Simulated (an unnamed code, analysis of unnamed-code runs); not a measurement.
# Charge state +2 of V_O (F centre) in SiO2 (P3_121)

One charge state (+2) of a vacancy in SiO2 (P3_121), run in a cell of 72 host atoms with 1 O taken out.

Method: plane-wave PAW DFT, LDA; relaxation and single points of a defect supercell at fixed charge in a uniform background, in the unnamed code.

## 1. Starting point

The cell holds 71 atoms: 24 Si and 47 O. Its edges and angles: a = 9.736 Å, b = 9.736 Å, c = 10.733 Å, α = 90.0°, β = 90.0°, γ = 120.0°. It derives from SiO2 (space group P3_121). Nearest the centre at fractional (0.294, 0.432, 0.556): Si12 at 1.61 Å, Si27 at 1.61 Å, O30 at 2.61 Å, O13 at 2.61 Å, O6 at 2.62 Å, O31 at 2.63 Å, O17 at 2.65 Å, O7 at 2.65 Å. The cell carries charge +2.

Structure file:

```xyz
71
Lattice="9.7358 0.0000 0.0000 -4.8679 8.4314 0.0000 0.0000 0.0000 10.7330" Properties=species:S:1:pos:R:3 pbc="T T T"
Si    2.2631    0.0000    1.7888
Si   -1.1316    1.9599    3.5777
Si    1.3024    2.2558    0.0000
O     1.3305    1.1629    1.1859
O     3.1955    0.5708    2.9747
O     2.7758    2.4820    4.7635
O     0.3419    1.7337    4.1806
O    -1.1034    3.0528    2.3918
O     0.7616    3.6449    0.6029
Si    2.2631    0.0000    7.1553
Si   -1.1316    1.9599    8.9441
Si    1.3024    2.2558    5.3665
O     1.3305    1.1629    6.5524
O     3.1955    0.5708    8.3412
O     2.7758    2.4820   10.1300
O     0.3419    1.7337    9.5471
O    -1.1034    3.0528    7.7582
Si   -0.1708    4.2157    1.7888
Si   -3.5655    6.1756    3.5777
Si   -1.1316    6.4715    0.0000
O    -1.1034    5.3786    1.1859
O     0.7616    4.7865    2.9747
O     0.3419    6.6977    4.7635
O    -2.0921    5.9494    4.1806
O    -3.5374    7.2685    2.3918
O    -1.6724    7.8606    0.6029
Si   -0.1708    4.2157    7.1553
Si   -3.5655    6.1756    8.9441
Si   -1.1316    6.4715    5.3665
O    -1.1034    5.3786    6.5524
O     0.7616    4.7865    8.3412
O     0.3419    6.6977   10.1300
O    -2.0921    5.9494    9.5471
O    -3.5374    7.2685    7.7582
O    -1.6724    7.8606    5.9694
Si    7.1310    0.0000    1.7888
Si    3.7363    1.9599    3.5777
Si    6.1703    2.2558    0.0000
O     6.1984    1.1629    1.1859
O     8.0634    0.5708    2.9747
O     7.6437    2.4820    4.7635
O     5.2097    1.7337    4.1806
O     3.7644    3.0528    2.3918
O     5.6295    3.6449    0.6029
Si    7.1310    0.0000    7.1553
Si    3.7363    1.9599    8.9441
Si    6.1703    2.2558    5.3665
O     6.1984    1.1629    6.5524
O     8.0634    0.5708    8.3412
O     7.6437    2.4820   10.1300
O     5.2097    1.7337    9.5471
O     3.7644    3.0528    7.7582
O     5.6295    3.6449    5.9694
Si    4.6971    4.2157    1.7888
Si    1.3024    6.1756    3.5777
Si    3.7363    6.4715    0.0000
O     3.7644    5.3786    1.1859
O     5.6295    4.7865    2.9747
O     5.2097    6.6977    4.7635
O     2.7758    5.9494    4.1806
O     1.3305    7.2685    2.3918
O     3.1955    7.8606    0.6029
Si    4.6971    4.2157    7.1553
Si    1.3024    6.1756    8.9441
Si    3.7363    6.4715    5.3665
O     3.7644    5.3786    6.5524
O     5.6295    4.7865    8.3412
O     5.2097    6.6977   10.1300
O     2.7758    5.9494    9.5471
O     1.3305    7.2685    7.7582
O     3.1955    7.8606    5.9694
```

The host's dielectric constants go in as inputs: (2.48, 2.48, 2.52) for the electrons alone, (4.62, 4.62, 4.84) with the ions, from a response run on this crystal (DFPT, PBEsol) at that run's own cell.

The cell's shortest repeat is 9.7 Å.

## 2. Relaxing the atoms, LDA

Each atom starts 0.05 Å or so off its site in a random direction. Forces are taken at the zone centre alone. The cell holds 2 electrons fewer than the neutral one, with a uniform background that keeps it neutral on the whole.

qp2.relax_smeared/input.yaml reads:

```yaml
crystal:
  lattice:
    - [4.86787855, 0.0, 0.0]
    - [-2.43393927, 4.21570649, 0.0]
    - [0.0, 0.0, 5.36648078]
  atoms:
    - { symbol: Si, position: [0.46491166, 0.0, 0.33333333] }
    - { symbol: Si, position: [0.0, 0.46491166, 0.66666667] }
    - { symbol: Si, position: [0.53508834, 0.53508834, 0.0] }
    - { symbol: O, position: [0.41124689, 0.27585145, 0.22098078] }
    - { symbol: O, position: [0.72414855, 0.13539543, 0.55431411] }
    - { symbol: O, position: [0.86460457, 0.58875311, 0.88764744] }
    - { symbol: O, position: [0.27585145, 0.41124689, 0.77901922] }
    - { symbol: O, position: [0.13539543, 0.72414855, 0.44568589] }
    - { symbol: O, position: [0.58875311, 0.86460457, 0.11235256] }
  supercell: [2, 2, 2]
  defects: [{ vacancy: 17 }]
total_charge: 2
basis:
  ecutwfc: 420
  xc_grid: 2
hamiltonian:
  xc: lda
kpoints:
  mp_grid: { grid: [1, 1, 1] }
scf:
  occupations: { method: fermi_dirac, width: 0.01 }
  max_iter: 100
output:
  forces: true
  charged_corrections: { epsilon: [2.48, 2.48, 2.52], static_epsilon: [4.62, 4.62, 4.84] }
relax:
  f_tol: 0.01
  max_steps: 80
  random_displacement: { amplitude: 0.05, seed: 4900 }
checkpoint:
  write: "../qp2.relax_smeared.run"
  compress: false
  write_wavefunctions: true
  write_every: 100000
```

The run is started by

```bash
$ dft run input.yaml --threads 8 --pin off --max-ram 14131MiB --backend cpu --events-out ev --progress --plain --runs-dir out
```

Numbers of over 12 decimals in the logs are rounded to 6 here.

The program printed:

```text
[... repeated set-up lines and file paths are left out, and long positions are rounded to six places ...]
Engine: dft, aarch64-unknown-linux-gnu
Pseudopotentials: kind: paw
Pseudopotential: Si, paw, valence charge 4, recommended cutoff 420 eV (normal), Si.paw
Pseudopotential: O, paw, valence charge 6, recommended cutoff 420 eV (normal), O.paw
Functional definition: SPW92
  exchange = slater_x
  correlation = pw_c
Crystal: 71 atoms, lattice volume = 881.028 Å³
Basis set: ecut = 420 eV, 17231 PW (Γ), exchange–correlation on 144×144×144 points (8 copies of the dense FFT grid, shifted against one another)
Bands: 259, of which v1, the nominal top of the filled ones, is band 188 counted from 1 (187 counted from 0)
Symmetry: 1 space group operations
k-points: 1
Non-local potential: Si, projectors of the file, l = 0: 2, l = 1: 2, l = 2: 2
Non-local potential: O, projectors of the file, l = 0: 2, l = 1: 2, l = 2: 1
PAW form: soft (Blöchl's): semilocal exchange-correlation on the pseudo side does not see the compensation charge
PAW frozen core: Si, regenerated for the run's functional, and the local potential with it (the file was generated under x = pbe(κ = 0.804, μ = 0.219515), c = pbe(β = 0.066725))
PAW frozen core: O, regenerated for the run's functional, and the local potential with it (the file was generated under x = pbe(κ = 0.804, μ = 0.219515), c = pbe(β = 0.066725))
PAW one-centre angular grid: Si, 110 points (default); XC on 64 Gauss nodes
PAW one-centre angular grid: O, 110 points (default); XC on 64 Gauss nodes
Initial density: superposition of atomic densities (neutral atoms scaled as one to the charged cell's electrons: chi_scale 0, normalization atom), corrected by the library's trained network
Initial wavefunctions: pseudopotential atomic-orbital guess
Functional: x = slater, c = lda
SCF iter   1: F=—  HF=-40792.004297 eV  |F-HF|=—  |Δ(HF+E_count)|=         —  Δρ=1.58e-2  dr2=9.54e0  ethr=1.77e-3  ⟨swp⟩=6.0  Hψ=1161  notcnv=0  defer=45
preconditioner: auto → Resta (q_TF=auto, 2.367 Å⁻¹)  ε∞=3.2  [insulator: Δε(μ)=1.558 eV  Ē_g=16.508 eV  σ=0.010 eV  W_gap=1.00  n_scr=212 (ndim 8)  ℏωp=24.3 eV  f_vac=0.097  D(μ)=0.00/eV (n_scr^D=0)  ε∞_Penn≈3.2]
SCF iter   2: F=—  HF=-40789.970661 eV  |F-HF|=—  |Δ(HF+E_count)|=    2.03e0  Δρ=2.44e-2  dr2=1.01e1  ethr=1.77e-3  ⟨swp⟩=3.0  Hψ=313  notcnv=0  defer=66
SCF iter   3: F=—  HF=-40790.330391 eV  |F-HF|=—  |Δ(HF+E_count)|=   3.60e-1  Δρ=1.54e-2  dr2=4.75e0  ethr=1.77e-3  ⟨swp⟩=3.0  Hψ=303  notcnv=0  defer=66
SCF iter   4: F=—  HF=-40789.814679 eV  |F-HF|=—  |Δ(HF+E_count)|=   5.16e-1  Δρ=1.03e-2  dr2=1.65e0  ethr=1.26e-3  ⟨swp⟩=2.0  Hψ=198  notcnv=0  defer=66
SCF iter   5: F=—  HF=-40789.630525 eV  |F-HF|=—  |Δ(HF+E_count)|=   1.84e-1  Δρ=8.31e-3  dr2=1.46e0  ethr=4.39e-4  ⟨swp⟩=2.0  Hψ=302  notcnv=0  defer=66
SCF iter   6: F=—  HF=-40789.696402 eV  |F-HF|=—  |Δ(HF+E_count)|=   6.59e-2  Δρ=1.92e-2  dr2=6.83e0  ethr=3.89e-4  ⟨swp⟩=2.0  Hψ=197  notcnv=0  defer=66  recentre
SCF iter   7: F=—  HF=-40789.569211 eV  |F-HF|=—  |Δ(HF+E_count)|=   1.27e-1  Δρ=7.67e-3  dr2=1.03e0  ethr=3.89e-4  ⟨swp⟩=1.0  Hψ=193  notcnv=0  defer=66
SCF iter   8: F=—  HF=-40789.557491 eV  |F-HF|=—  |Δ(HF+E_count)|=   1.17e-2  Δρ=6.64e-3  dr2=1.06e0  ethr=2.74e-4  ⟨swp⟩=1.0  Hψ=298  notcnv=0  defer=66
SCF iter   9: F=—  HF=-40789.521547 eV  |F-HF|=—  |Δ(HF+E_count)|=   3.59e-2  Δρ=5.34e-3  dr2=6.74e-1  ethr=2.74e-4  ⟨swp⟩=1.0  Hψ=193  notcnv=0  defer=66
SCF iter  10: F=—  HF=-40789.508216 eV  |F-HF|=—  |Δ(HF+E_count)|=   1.33e-2  Δρ=3.96e-3  dr2=2.17e-1  ethr=1.79e-4  ⟨swp⟩=1.0  Hψ=193  notcnv=0  defer=66
SCF iter  11: F=—  HF=-40789.498305 eV  |F-HF|=—  |Δ(HF+E_count)|=   9.91e-3  Δρ=2.67e-3  dr2=1.60e-1  ethr=5.76e-5  ⟨swp⟩=1.0  Hψ=193  notcnv=0  defer=66
SCF iter  12: F=—  HF=-40789.493412 eV  |F-HF|=—  |Δ(HF+E_count)|=   4.89e-3  Δρ=2.52e-3  dr2=9.21e-2  ethr=4.24e-5  ⟨swp⟩=1.0  Hψ=193  notcnv=0  defer=66
SCF iter  13: F=—  HF=-40789.491423 eV  |F-HF|=—  |Δ(HF+E_count)|=   1.99e-3  Δρ=2.27e-3  dr2=1.12e-1  ethr=2.45e-5  ⟨swp⟩=2.0  Hψ=194  notcnv=0  defer=66
SCF iter  14: F=—  HF=-40789.494871 eV  |F-HF|=—  |Δ(HF+E_count)|=   3.45e-3  Δρ=4.78e-3  dr2=3.42e-1  ethr=2.45e-5  ⟨swp⟩=1.0  Hψ=193  notcnv=0  defer=66  recentre
SCF iter  15: F=—  HF=-40789.489193 eV  |F-HF|=—  |Δ(HF+E_count)|=   5.68e-3  Δρ=1.44e-3  dr2=4.41e-2  ethr=2.45e-5  ⟨swp⟩=1.0  Hψ=298  notcnv=0  defer=66
SCF iter  16: F=—  HF=-40789.488008 eV  |F-HF|=—  |Δ(HF+E_count)|=   1.19e-3  Δρ=1.02e-3  dr2=2.46e-2  ethr=1.17e-5  ⟨swp⟩=1.0  Hψ=193  notcnv=0  defer=66
SCF iter  17: F=—  HF=-40789.487356 eV  |F-HF|=—  |Δ(HF+E_count)|=   6.52e-4  Δρ=1.92e-4  dr2=4.31e-4  ethr=6.55e-6  ⟨swp⟩=1.0  Hψ=193  notcnv=0  defer=66
SCF iter  18: F=—  HF=-40789.487594 eV  |F-HF|=—  |Δ(HF+E_count)|=   2.38e-4  Δρ=1.25e-4  dr2=2.11e-4  ethr=1.15e-7  ⟨swp⟩=1.0  Hψ=193  notcnv=0  defer=66
SCF iter  19: F=—  HF=-40789.487585 eV  |F-HF|=—  |Δ(HF+E_count)|=   9.23e-6  Δρ=4.45e-5  dr2=3.49e-5  ethr=5.60e-8  ⟨swp⟩=1.0  Hψ=193  notcnv=0  defer=66
SCF iter  20: F=—  HF=-40789.487587 eV  |F-HF|=—  |Δ(HF+E_count)|=   2.13e-6  Δρ=8.48e-5  dr2=1.16e-4  ethr=9.28e-9  ⟨swp⟩=2.0  Hψ=194  notcnv=0  defer=66  recentre
SCF iter  21: F=—  HF=-40789.487584 eV  |F-HF|=—  |Δ(HF+E_count)|=   3.11e-6  Δρ=4.54e-5  dr2=2.86e-5  ethr=9.28e-9  ⟨swp⟩=2.0  Hψ=194  notcnv=0  defer=66
SCF iter  22: F=—  HF=-40789.487583 eV  |F-HF|=—  |Δ(HF+E_count)|=   7.06e-7  Δρ=2.21e-5  dr2=8.27e-6  ethr=7.60e-9  ⟨swp⟩=1.0  Hψ=193  notcnv=0  defer=66
SCF iter  23: F=—  HF=-40789.487584 eV  |F-HF|=—  |Δ(HF+E_count)|=   7.16e-7  Δρ=4.28e-5  dr2=3.11e-5  ethr=2.20e-9  ⟨swp⟩=2.0  Hψ=194  notcnv=0  defer=66  recentre
SCF iter  24: F=-40789.487583 eV  HF=-40789.487583 eV  |F-HF|=1.69e-7  |Δ(HF+E_count)|=   9.23e-7  Δρ=4.02e-6  dr2=2.31e-7  ethr=6.65e-10  ⟨swp⟩=2.0  Hψ=642  notcnv=0
SCF 1 converged in 24 iterations: F = -40789.487583 eV  dr2 = 2.31e-7
  greatest PAW one-centre occupation: 0.864 electrons in one spin orbital (limit 2), on the O atom at site 6 (counted from 0), in its partial waves of l = 0
relax step   1: F+E_penalty+E_count = -40789.48758270 eV  Δ(F+E_penalty+E_count) = +0.000e0 eV  max|allowed force component| = 3.742e0 eV/Å  Δτ_max = 0.0000 Å  (24 SCF iters, dr2 threshold 2.50e-6 eV, accepted)
[... the SCF cycles and remarks between the steps are left out from here to the last step ...]
relax step   2: F+E_penalty+E_count = -40791.12718911 eV  Δ(F+E_penalty+E_count) = -1.640e0 eV  max|allowed force component| = 2.487e0 eV/Å  Δτ_max = 0.0462 Å  (14 SCF iters, dr2 threshold 1.00e-4 eV, accepted)
relax step   3: F+E_penalty+E_count = -40793.15354170 eV  Δ(F+E_penalty+E_count) = -2.026e0 eV  max|allowed force component| = 1.915e0 eV/Å  Δτ_max = 0.2000 Å  (8 SCF iters, dr2 threshold 1.00e-4 eV, accepted)
relax step   4: F+E_penalty+E_count = -40794.14974465 eV  Δ(F+E_penalty+E_count) = -9.962e-1 eV  max|allowed force component| = 1.905e0 eV/Å  Δτ_max = 0.2000 Å  (6 SCF iters, dr2 threshold 1.00e-4 eV, accepted)
relax step   5: F+E_penalty+E_count = -40794.84733450 eV  Δ(F+E_penalty+E_count) = -6.976e-1 eV  max|allowed force component| = 1.026e0 eV/Å  Δτ_max = 0.2000 Å  (6 SCF iters, dr2 threshold 1.00e-4 eV, accepted)
relax step   6: F+E_penalty+E_count = -40795.21647614 eV  Δ(F+E_penalty+E_count) = -3.691e-1 eV  max|allowed force component| = 5.744e-1 eV/Å  Δτ_max = 0.2000 Å  (6 SCF iters, dr2 threshold 1.00e-4 eV, accepted)
relax step   7: F+E_penalty+E_count = -40795.41755378 eV  Δ(F+E_penalty+E_count) = -2.011e-1 eV  max|allowed force component| = 5.041e-1 eV/Å  Δτ_max = 0.2000 Å  (6 SCF iters, dr2 threshold 9.58e-5 eV, accepted)
relax step   8: F+E_penalty+E_count = -40795.63578660 eV  Δ(F+E_penalty+E_count) = -2.182e-1 eV  max|allowed force component| = 6.042e-1 eV/Å  Δτ_max = 0.1944 Å  (6 SCF iters, dr2 threshold 7.97e-5 eV, accepted)
relax step   9: F+E_penalty+E_count = -40795.91752900 eV  Δ(F+E_penalty+E_count) = -2.817e-1 eV  max|allowed force component| = 8.872e-1 eV/Å  Δτ_max = 0.2000 Å  (6 SCF iters, dr2 threshold 1.00e-4 eV, accepted)
relax step  10: F+E_penalty+E_count = -40795.92774948 eV  Δ(F+E_penalty+E_count) = -1.022e-2 eV  max|allowed force component| = 1.565e0 eV/Å  Δτ_max = 0.1983 Å  (6 SCF iters, dr2 threshold 1.00e-4 eV, accepted)
relax step  11: F+E_penalty+E_count = -40796.17528089 eV  Δ(F+E_penalty+E_count) = -2.475e-1 eV  max|allowed force component| = 3.195e-1 eV/Å  Δτ_max = 0.2000 Å  (6 SCF iters, dr2 threshold 1.00e-4 eV, accepted)
relax step  12: F+E_penalty+E_count = -40796.19975417 eV  Δ(F+E_penalty+E_count) = -2.447e-2 eV  max|allowed force component| = 8.891e-2 eV/Å  Δτ_max = 0.0731 Å  (7 SCF iters, dr2 threshold 6.38e-6 eV, accepted)
relax step  13: F+E_penalty+E_count = -40796.20350411 eV  Δ(F+E_penalty+E_count) = -3.750e-3 eV  max|allowed force component| = 3.566e-2 eV/Å  Δτ_max = 0.0319 Å  (7 SCF iters, dr2 threshold 4.94e-7 eV, accepted)
relax step  14: F+E_penalty+E_count = -40796.20445558 eV  Δ(F+E_penalty+E_count) = -9.515e-4 eV  max|allowed force component| = 2.437e-2 eV/Å  Δτ_max = 0.0266 Å  (8 SCF iters, accepted)
SCF iter   1: F=—  HF=-40796.204773 eV  |F-HF|=—  |Δ(HF+E_count)|=         —  Δρ=4.31e-4  dr2=1.03e-3  ethr=2.87e-6  ⟨swp⟩=5.0  Hψ=614  notcnv=0  defer=67
SCF iter   2: F=—  HF=-40796.204509 eV  |F-HF|=—  |Δ(HF+E_count)|=   2.64e-4  Δρ=2.28e-4  dr2=2.87e-4  ethr=2.75e-7  ⟨swp⟩=1.0  Hψ=298  notcnv=0  defer=67
SCF iter   3: F=—  HF=-40796.204374 eV  |F-HF|=—  |Δ(HF+E_count)|=   1.35e-4  Δρ=6.48e-5  dr2=2.53e-5  ethr=7.62e-8  ⟨swp⟩=2.0  Hψ=333  notcnv=0  defer=67
SCF iter   4: F=—  HF=-40796.204654 eV  |F-HF|=—  |Δ(HF+E_count)|=   2.80e-4  Δρ=1.71e-5  dr2=1.43e-6  ethr=6.73e-9  ⟨swp⟩=2.0  Hψ=373  notcnv=0  defer=67
SCF iter   5: F=—  HF=-40796.204654 eV  |F-HF|=—  |Δ(HF+E_count)|=   8.63e-9  Δρ=4.74e-6  dr2=1.64e-7  ethr=3.81e-10  ⟨swp⟩=2.0  Hψ=379  notcnv=0  defer=67
SCF iter   6: F=-40796.204654 eV  HF=-40796.204654 eV  |F-HF|=9.09e-9  |Δ(HF+E_count)|=   2.18e-8  Δρ=1.83e-6  dr2=2.62e-8  ethr=2.66e-11  ⟨swp⟩=4.0  Hψ=774  notcnv=0
SCF 15 converged in 6 iterations: F = -40796.204654 eV  dr2 = 2.62e-8
relax step  15: F+E_penalty+E_count = -40796.20465429 eV  Δ(F+E_penalty+E_count) = -1.987e-4 eV  max|allowed force component| = 5.384e-3 eV/Å  Δτ_max = 0.0059 Å  (6 SCF iters, accepted)
NSCF: frozen V_eff on 1 k-points
the band table was solved once a step of the walk had ended and its energy, with any forces and stress, was formed, with the checks that follow a solve (1272 applications of the Hamiltonian). They found nothing against the state; [...]
SCF converged after 6 iterations
Free energy (F): -40796.204654 eV
Harris-Foulkes:  -40796.204654 eV  (|F-HF|=9.09e-9)
Internal energy: -40796.204654 eV  (E = F + TS)
E sigma→0 (E₀):  -40796.204654 eV
Fermi energy:    4.811698 eV
--- Per-component energies (eV) ---
  E_band       = -1673.931785
  E_kinetic    = 9408.524977
  E_local      = -23498.227410  (includes V_loc(G=0)·N_el)
  E_nonlocal   = 2957.950670
  E_hartree    = 8424.624661
  E_xc         = -4730.839961
  E_vxc        = -5525.954577  (∫ρ·V_xc dr)
  E_paw        = -18640.718684  (= ΣΔE_a)
  E_vpaw       = -1865.603691  (= ΣTr[D̂ρ^β])
  E_aug_tail   = 0.124119  (compensation charges beyond the density's cutoff)
  E_ewald      = -14724.222273
  E_core_change = 6.579247  (= ΣΔE_core)
  E_smearing   = -0.000000  (= −TS)
  E_closure    = 0.000000  (closes the sum)
  E_deformation_potential = 24.277953  (in the stress; not in F)
  Σ components = -40796.204654   (vs F -40796.204654, Δ=0.00e0)
--- Forces (eV/Å), atoms counted from 1 ---
  atom   1  Si    -0.00008460    -0.00073347    -0.00212481
  atom   2  Si    -0.00139550    -0.00025342     0.00094657
  [... 3 atoms left out ...]
  atom   6  O     -0.00538407    -0.00306324     0.00157917
  atom   7  O      0.00227200    -0.00102348     0.00116048
  [... 4 atoms left out ...]
  atom  12  Si     0.00263428     0.00118505     0.00174372
  atom  13  O      0.00092076     0.00136028    -0.00429007
  [... 3 atoms left out ...]
  atom  17  O      0.00119750     0.00225176    -0.00028505
  [... 4 atoms left out ...]
  atom  22  O      0.00010224    -0.00037016    -0.00060863
  [... 4 atoms left out ...]
  atom  27  Si     0.00024074    -0.00199437     0.00106532
  [... 2 atoms left out ...]
  atom  30  O     -0.00001859    -0.00000045    -0.00082084
  atom  31  O     -0.00077481     0.00069823    -0.00038890
  [... 9 atoms left out ...]
  atom  41  O      0.00185207    -0.00050194    -0.00067715
  [... 30 atoms left out ...]
  max |Σ_I F_I| component: 2.73e-5 eV/Å
--- Charged-cell corrections in eV (Makov–Payne, q = +2.000 e, ε = [4.620, 4.620, 4.840]) ---
  F (periodic)     = -40796.204654  (uncorrected; the corrections below are reported, never added to it)
  E_corr1          = +1.817974  (monopole, q²α_M/2ε̄L, of the cell on which ε is isotropic)
  F Makov-Payne    = -40794.386680  (F + E_corr1; no measured alignment; for a localised charge, not one spread in a band: unchecked)
  no potential alignment in this run, which stands beside a crystal: run the host's input off dft write-host-input, and read the two finished runs by dft place-levels (neither reads a slab, a wire or a sheet, whose cell leaves a vacuum)
--- Band table (eV) ---
  k-point 0: bands = ["-17.4976", "-17.1300", "-16.6356", "-16.4626", [... 251 left out ...] "13.8926", "13.9379", "13.9793", "14.0013"]
--- Relaxed structure (15 steps of the walk, 15 accepted, 0 SCFs on fresh bases) ---
  F+E_penalty+E_count = -40796.20465429 eV   max|allowed force component| = 5.384e-3 eV/Å
  atoms:
    - { symbol: Si, position: [0.219905, -0.011913, 0.155083] }
    - { symbol: Si, position: [-0.012085, 0.226154, 0.328210] }
    [... 3 atoms left out ...]
    - { symbol: O, position: [0.421574, 0.266632, 0.430826] }
    - { symbol: O, position: [0.122604, 0.192206, 0.390068] }
    [... 4 atoms left out ...]
    - { symbol: Si, position: [0.247811, 0.193272, 0.478799] }
    - { symbol: O, position: [0.208832, 0.151528, 0.620827] }
    [... 3 atoms left out ...]
    - { symbol: O, position: [0.063908, 0.398246, 0.747322] }
    [... 4 atoms left out ...]
    - { symbol: O, position: [0.347077, 0.566285, 0.287552] }
    [... 4 atoms left out ...]
    - { symbol: Si, position: [0.194038, 0.580488, 0.747155] }
    [... 2 atoms left out ...]
    - { symbol: O, position: [0.197151, 0.669541, 0.622636] }
    - { symbol: O, position: [0.360928, 0.599260, 0.785408] }
    [... 9 atoms left out ...]
    - { symbol: O, position: [0.931682, 0.298419, 0.437864] }
    [... 30 atoms left out ...]
```

The job ended after 37 s (8 threads of Arm Neoverse V2, shared host; peak memory 0.96 GiB; 4.2 min of CPU time).

Step by step:

| step | energy less that of the first step (eV) | largest force component (eV/Å) |
| --- | --- | --- |
| 1 | 0.0000 | 3.7421 |
| 2 | -1.6396 | 2.4865 |
| 3 | -3.6660 | 1.9147 |
| 4 | -4.6622 | 1.9045 |
| 5 | -5.3598 | 1.0260 |
| 6 | -5.7289 | 0.5744 |
| 7 | -5.9300 | 0.5041 |
| 8 | -6.1482 | 0.6042 |
| 9 | -6.4299 | 0.8872 |
| 10 | -6.4402 | 1.5654 |
| 11 | -6.6877 | 0.3195 |
| 12 | -6.7122 | 0.0889 |
| 13 | -6.7159 | 0.0357 |
| 14 | -6.7169 | 0.0244 |
| 15 | -6.7171 | 0.0054 |

The atoms that moved most (Å, from the sites as typed, ahead of the random displacement, the mean shift of all atoms taken out):

| atom | dx | dy | dz | length |
| --- | --- | --- | --- | --- |
| Si27 | -0.767 | 0.676 | 0.864 | 1.339 |
| Si12 | 0.168 | -0.629 | -0.227 | 0.690 |
| O17 | -0.214 | 0.302 | 0.263 | 0.454 |
| O33 | 0.245 | -0.165 | -0.255 | 0.391 |
| O30 | -0.238 | 0.263 | 0.131 | 0.378 |
| O26 | -0.195 | -0.170 | -0.198 | 0.326 |
| O31 | -0.166 | 0.263 | 0.089 | 0.324 |
| O35 | -0.235 | 0.155 | -0.122 | 0.307 |

The largest force component ends at 0.0054 eV/Å, within the tolerance of 0.01 eV/Å. The energy fell by 6.72 eV, counted from the randomly displaced start.

The atoms nearest to the centre after the run:

| atom | distance (Å) |
| --- | --- |
| Si12 | 2.293 |
| O13 | 2.524 |
| O7 | 2.744 |
| O6 | 2.818 |
| O31 | 2.839 |
| O17 | 2.934 |
| Si27 | 2.940 |
| O30 | 2.988 |

Among the atoms that came to bonding distance: Si27–O33 1.80 Å (from 3.52).

[end of part 1 of 2]

[Logs are printed without paths, hosts, clocks, repeated set-up lines and the standing remarks that a program may print on its own settings, such as how far it seeks lower states.]

[Hosts, paths, dates, database ids (printed as entryN), source tags and the programs' standing remarks are cut or masked in the printed files.]

[A defect's name tells the site on which it was built; relaxed atoms can leave that site.]

[For some hosts the program warned that the k-mesh of the response run may be too coarse for force constants and the static dielectric constant; such warnings are not shown here.]
